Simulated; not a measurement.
# Optical response of a layer of BaSrP (model structure), part 2 of 2

A sheet has no bulk dielectric constant, so the results for BaSrP (model structure) are given per area. The cell was made here by substitution or stacking, whether or not such a phase is known.

DFT, PBE, plane-wave PAW, default files, scalar-relativistic, independent-particle optical response without local fields.

So far: Starting point; Relaxation.

### Step 3. Ground state and bands

The self-consistent density comes first; it also tells whether there is a gap, which decides the occupations and the need for a Drude term.

This step: DFT, PBE, plane-wave PAW, default files, scalar-relativistic, ground state.

Input file input.yaml:

```yaml
crystal:
  lattice:
    - [4.5355854118, 0.0, 0.0]
    - [2.2677927059, 3.9279321877, 0.0]
    - [0.0, 0.0, 29.947570429]
  atoms:
    - { symbol: Ba, position: [0.6666666667, 0.6666666667, 0.2602404852] }
    - { symbol: Sr, position: [0.3333333333, 0.3333333333, 0.3695658075] }
    - { symbol: P, position: [0.0, 0.0, 0.318685577] }
  periodic: [true, true, false]
kpoints:
  mp_grid: { grid: [7, 7, 1] }
  band_path:
    path:
      - [0.0, 0.0, 0.0]
      - [0.0, -0.5, 0.0]
      - [0.33333333, -0.33333333, 0.0]
      - [0.0, 0.0, 0.0]
    npoints: 20
scf:
  occupations: { method: fermi_dirac, width: 0.05 }
  n_extra_bands: 7
hamiltonian:
  xc: pbe
  pseudopotentials: { kind: paw }
output:
  forces: true
  stress: true
  populations: true
  write_bands: true
```

Run with:

```
$ dft run input.yaml --threads 4 --pin off --max-ram 8192MiB --backend cpu --events-out ev --progress --plain --runs-dir out
```

Numbers of over 12 decimals in the logs are rounded to 6 here.

The log of the run:

```text
[...]
Crystal: 3 atoms, lattice volume = 533.530 Å³
Basis set: ecut = 420 eV, 10427 PW (Γ), exchange–correlation on 64×64×432 points (8 copies of the dense FFT grid, shifted against one another)
Bands: 20, of which v1, the nominal top of the filled ones, is band 13 counted from 1 (12 counted from 0)
Symmetry: 6 space group operations
[...]
k-points: 8 of 49 (time reversal used)
[...]
SCF iter   1: F=—  HF=-10251.489155 eV  |F-HF|=—  |Δ(HF+E_count)|=         —  Δρ=8.52e-4  dr2=1.01e-1  ethr=1.77e-3  ⟨swp⟩=21.2  Hψ=2098  notcnv=0  defer=1
[...]
SCF iter   9: F=-10251.487844 eV  HF=-10251.487844 eV  |F-HF|=1.61e-8  |Δ(HF+E_count)|=   8.87e-8  Δρ=8.46e-7  dr2=8.90e-9  ethr=4.00e-10  ⟨swp⟩=18.0  Hψ=1055  notcnv=0
SCF 1 converged in 9 iterations: F = -10251.487844 eV  dr2 = 8.90e-9
[...]
NSCF: frozen V_eff on 61 k-points
SCF converged after 9 iterations
Free energy (F): -10251.487844 eV
[...]
Internal energy: -10251.450457 eV  (E = F + TS)
E sigma→0 (E₀):  -10251.469150 eV
Entropy (-TS):   -0.037387 eV (-12.462 meV/atom)
Fermi energy:    -2.859551 eV
[...]
--- Forces (eV/Å), atoms counted from 1 ---
  atom   1  Ba    -0.00000000     0.00000000    -0.00032256
  atom   2  Sr    -0.00000000     0.00000000    -0.01266547
  atom   3  P      0.00000000    -0.00000000     0.01292033
  max |Σ_I F_I| component: 6.77e-5 eV/Å
--- 2D stress c σ (N/m, compression-positive) ---
        0.024530      -0.000000       0.000000
        0.000000       0.024530       0.000000
        0.000000       0.000000       0.000000
  P = ½ c Tr σ = 0.0245 N/m
--- Band table (eV; the first three rows and the last of 8) ---
  k-point 0: bands = [... 9 lower, -6.0082, -4.6804, -4.6804, -3.7363, -2.9348, -1.5588, -1.1925, -1.1925, ... 3 higher]
  k-point 1: bands = [... 9 lower, -5.8025, -5.0442, -4.6632, -3.3402, -2.8821, -1.8190, -1.3764, -0.9793, ... 3 higher]
  k-point 2: bands = [... 9 lower, -5.6225, -5.1590, -4.6457, -2.9240, -2.6208, -2.3792, -1.1850, -0.7591, ... 3 higher]
  k-point 7: bands = [... 9 lower, -5.4518, -5.0795, -4.8071, -2.2850, -2.1654, -1.9745, -1.3501, -0.5865, ... 3 higher]
  the weakly bound empty levels are not read free of the cell's end (no_gap_told)
--- Löwdin populations: 3 sites ---
  site symbol       q [e]
     0     Ba      8.6362
     1     Sr      8.6853
     2      P      6.8193
  spilling = 0.034371 (of n_electrons = 25.000000)
```

Elapsed: 7.6 s, on 4 threads of Intel Xeon Platinum 8488C (Sapphire Rapids), shared host; peak memory 1 GiB.

Reading the cycles: dr2 is the Hartree energy of the density residual (eV), the measure of convergence; HF is the Harris–Foulkes estimate of the energy, which meets the free energy F at convergence.

This step gave:

```
free energy         : -10251.4878 eV
Fermi energy        : -2.860 eV
electrons           : 25
symmetry operations : 6
gap on the path     : 0 eV
```

There are states at the Fermi level within the smearing, so the occupations stay smeared and the carriers get a Drude term. The cell is left with forces up to 0.01 eV/Å after its relaxation.

The electronic bands at the labelled points (eV, zero at the Fermi level; # counts the bands kept):

```csv
point,#1,#2,#3,#4,#5,#6,#7,#8
Γ,-9.37,-3.15,-1.82,-1.82,-0.88,-0.07,1.30,1.67
halfway,-9.24,-2.74,-2.36,-1.79,-0.14,0.14,0.57,1.63
M,-9.14,-2.93,-2.00,-1.79,0.00,0.75,0.84,1.56
halfway,-9.12,-2.76,-2.02,-1.97,0.29,0.76,0.87,1.73
K,-9.10,-2.52,-2.30,-1.93,0.68,0.78,0.86,1.71
halfway,-9.21,-2.65,-2.37,-1.87,0.07,0.18,0.63,1.38
Γ,-9.37,-3.15,-1.82,-1.82,-0.88,-0.07,1.30,1.67
```

### Step 4. Spectrum

The spectrum is a sum over vertical transitions between filled and empty bands at the fixed density, so many empty bands are needed.

This step: DFT, PBE, plane-wave PAW, default files, scalar-relativistic, independent-particle optical response without local fields.

input.yaml, the sections that differ from step 3:

```yaml
kpoints:
  mp_grid: { grid: [9, 9, 1] }
scf:
  occupations: { method: fermi_dirac, width: 0.05 }
output:
  optics:
    e_range: [0, 20]
    de: 0.05
    sigma: 0.1
    drude_damping: 0.1
    nscf_kmesh: { grid: [18, 18, 1] }
    bands: { spectra_wanted_up_to: 20 }
# crystal, hamiltonian: as in step 3
```

The log of the run:

```text
[...]
Crystal: 3 atoms, lattice volume = 533.530 Å³
Basis set: ecut = 420 eV, 10427 PW (Γ)
Bands: 17, of which v1, the nominal top of the filled ones, is band 13 counted from 1 (12 counted from 0)
Symmetry: 6 space group operations
[...]
k-points: 12 of 81 (time reversal used)
[...]
SCF iter   1: F=—  HF=-10251.488886 eV  |F-HF|=—  |Δ(HF+E_count)|=         —  Δρ=8.36e-4  dr2=8.16e-2  ethr=1.77e-3  ⟨swp⟩=19.9  Hψ=2465  notcnv=0
[...]
SCF iter  14: F=-10251.486883 eV  HF=-10251.486883 eV  |F-HF|=1.82e-12  |Δ(HF+E_count)|=  6.37e-10  Δρ=1.05e-8  dr2=3.74e-12  ethr=1.00e-12  ⟨swp⟩=6.0  Hψ=723  notcnv=0
SCF 1 converged in 14 iterations: F = -10251.486883 eV  dr2 = 3.74e-12
[...]
output.optics: what the bands over the 193 summed would add to eps1, eps2 and the energy-loss function is held between a lower and an upper bound (2 Lanczos steps). eps1, eps2 and their loss function (loss_summed_bands) are given on every row as the summed bands alone make them. Along an axis, on a row where the two bounds hold the loss function to about 1 % of the greater of itself and 0.5 % of |1/eps|, its cell (loss_completed) is given, with the completed eps1 and eps2 that it is formed of (a cell that is left empty reads nan in the table and null in the record). The two bounds hold it so along every axis on all 400 rows up to 20.000 eV. [rest of the remark cut]
SCF converged after 14 iterations
Free energy (F): -10251.486883 eV
[...]
Internal energy: -10251.445885 eV  (E = F + TS)
E sigma→0 (E₀):  -10251.466384 eV
Entropy (-TS):   -0.040998 eV (-13.666 meV/atom)
Fermi energy:    -2.845953 eV
[...]
--- Band table (eV; the first three rows and the last of 12) ---
  k-point 0: bands = [... 9 lower, -6.0045, -4.6747, -4.6747, -3.7377, -2.9385, -1.5608, -1.1884, -1.1884]
  k-point 1: bands = [... 9 lower, -5.8745, -4.9329, -4.6632, -3.4615, -2.9075, -1.6646, -1.4036, -1.0577]
  k-point 2: bands = [... 9 lower, -5.6145, -5.2202, -4.6445, -3.0733, -2.7786, -2.1811, -1.2686, -0.7999]
  k-point 11: bands = [... 9 lower, -5.3714, -5.1569, -4.7830, -2.1777, -2.0753, -1.9972, -1.1530, -0.6074]
  the weakly bound empty levels are not read free of the cell's end (no_gap_told)
```

Elapsed: 3.7 min, on 4 threads; peak memory 3.4 GiB; 14 min of CPU time.

Read-outs, printed or worked out from the files:

* strongest absorbance peak: 6.431 eV
* peak absorbance: 11.68 %
* bands summed: 193
* spectra valid up to: 27.91 eV
* program's estimate of the k-sum error in Im epsilon: 0.12 %
* electrons in the f-sum: 23.60

The absorbance of the free sheet, E ∥ x or y has structure finer than the step of the table below, so its rows give means over 0.5 eV, whole bins alone (the curve runs from 0.3 to 20 eV). Peaks (eV: height): 2.50: 8.84, 3.40: 9.18, 4.00: 8.56, 5.60: 8.79, 6.45: 11.6, 14.70: 8.83, 18.75: 9.97.

The absorbance of the free sheet, E ∥ x or y by photon energy; means over each step:

```csv
photon energy (eV),"absorbance of the free sheet, E ∥ x or y (%)"
1.0,0.636
1.5,0.583
2.0,3.58
2.5,7.80
3.0,6.77
3.5,8.18
4.0,6.97
4.5,6.40
5.0,5.68
5.5,6.97
6.0,7.61
6.5,9.23
7.0,4.82
7.5,3.86
8.0,3.54
8.5,2.54
9.0,2.00
9.5,2.10
10.0,1.87
10.5,1.73
11.0,1.97
11.5,1.83
12.0,1.84
12.5,1.87
13.0,1.83
13.5,1.29
14.0,3.53
14.5,6.94
15.0,4.47
15.5,4.16
16.0,3.97
16.5,4.77
17.0,6.13
17.5,5.67
18.0,7.10
18.5,7.23
19.0,8.30
19.5,4.18
```

The Im polarisability per area, E ∥ x or y has structure finer than the step of the table below, so its rows give means over 0.5 eV, whole bins alone (the curve runs from 0.3 to 20 eV). Peaks (eV: height): 2.50: 6.11, 3.40: 4.68, 5.60: 2.71, 6.45: 3.21, 14.70: 1.04.

Table of Im polarisability per area, E ∥ x or y by photon energy; means over each step:

photon energy (eV), Im polarisability per area, E ∥ x or y (Å) and a bar:
```
      1.0        1.1 ######
      1.5        0.6 ###
      2.0        2.9 ################
      2.5        5.4 ##############################
      3.0        3.8 #####################
      3.5        4.0 ######################
      4.0        3.0 ################
      4.5        2.4 #############
      5.0        1.9 ##########
      5.5        2.1 ###########
      6.0        2.2 ############
      6.5        2.5 #############
      7.0        1.1 ######
      7.5        0.8 ####
      8.0        0.7 ###
      8.5        0.5 ##
      9.0        0.4 #
      9.5        0.4 #
     10.0        0.3 #
     10.5        0.3 #
     11.0        0.3 #
     11.5        0.3 #
     12.0        0.2 #
     12.5        0.2 #
     13.0        0.2 
     13.5        0.2 
     14.0        0.4 #
     14.5        0.8 ####
     15.0        0.5 ##
     15.5        0.4 ##
     16.0        0.4 #
     16.5        0.5 ##
     17.0        0.6 ###
     17.5        0.5 ##
     18.0        0.7 ###
     18.5        0.7 ###
     19.0        0.8 ###
     19.5        0.4 #
```

Table of Re polarisability per area, E ∥ x or y by photon energy:

```csv
photon energy (eV),"Re polarisability per area, E ∥ x or y (Å)"
0.5,-12.3
1.0,-1.73
1.5,2.50
2.0,4.79
2.5,1.95
3.0,0.556
3.5,-0.311
4.0,-0.759
4.5,-0.0744
5.0,-0.697
5.5,0.540
6.0,-0.558
6.5,-1.59
7.0,-1.46
7.5,-1.13
8.0,-0.908
8.5,-0.751
9.0,-0.559
9.5,-0.417
10.0,-0.458
10.5,-0.250
11.0,-0.235
11.5,-0.170
12.0,-0.0876
12.5,-0.0390
13.0,0.0505
13.5,0.131
14.0,0.491
14.5,0.322
15.0,-0.336
15.5,0.100
16.0,0.0214
16.5,0.248
17.0,-0.106
17.5,0.0770
18.0,-0.162
18.5,-0.0326
19.0,-0.307
19.5,-0.375
20.0,-0.160
```

### Step 5. What came out

```json
{"gap on the path": "0 eV", "strongest absorbance peak": "6.43 eV", "peak absorbance": "11.7 %"}
```

At this level (PBE, independent particles) the BaSrP sheet is metallic or nearly so and absorbs 7.4 % of green light at normal incidence. In the base run the highest peak of the absorbance, the carriers’ rise at the lowest energies apart, is 11.7 % of normally incident light, at 6.43 eV (E ∥ x, up to 20 eV). In the base run ε includes the program's bounded estimate of what the bands above those summed add. The carriers' damping of 0.1 eV is typed, not computed; it shapes the response at the lowest energies. Spin-orbit coupling is left out although heavy atoms are present. In the base run the cell is 29.9 Å high, and the in-plane polarisability is (ε − 1) times that height over 4π; a run in another cell uses its own height. The Fermi-Dirac width of 0.05 eV acts as an electron temperature of 580 K in the carriers' term.

[Logs are printed without paths, hosts, clocks, repeated set-up lines and the standing remarks that a program may print on its own settings, such as how far it seeks lower states.]

[Hosts, paths, dates, database ids (printed as entryN), source tags and the programs' standing remarks are cut or masked in the printed files.]
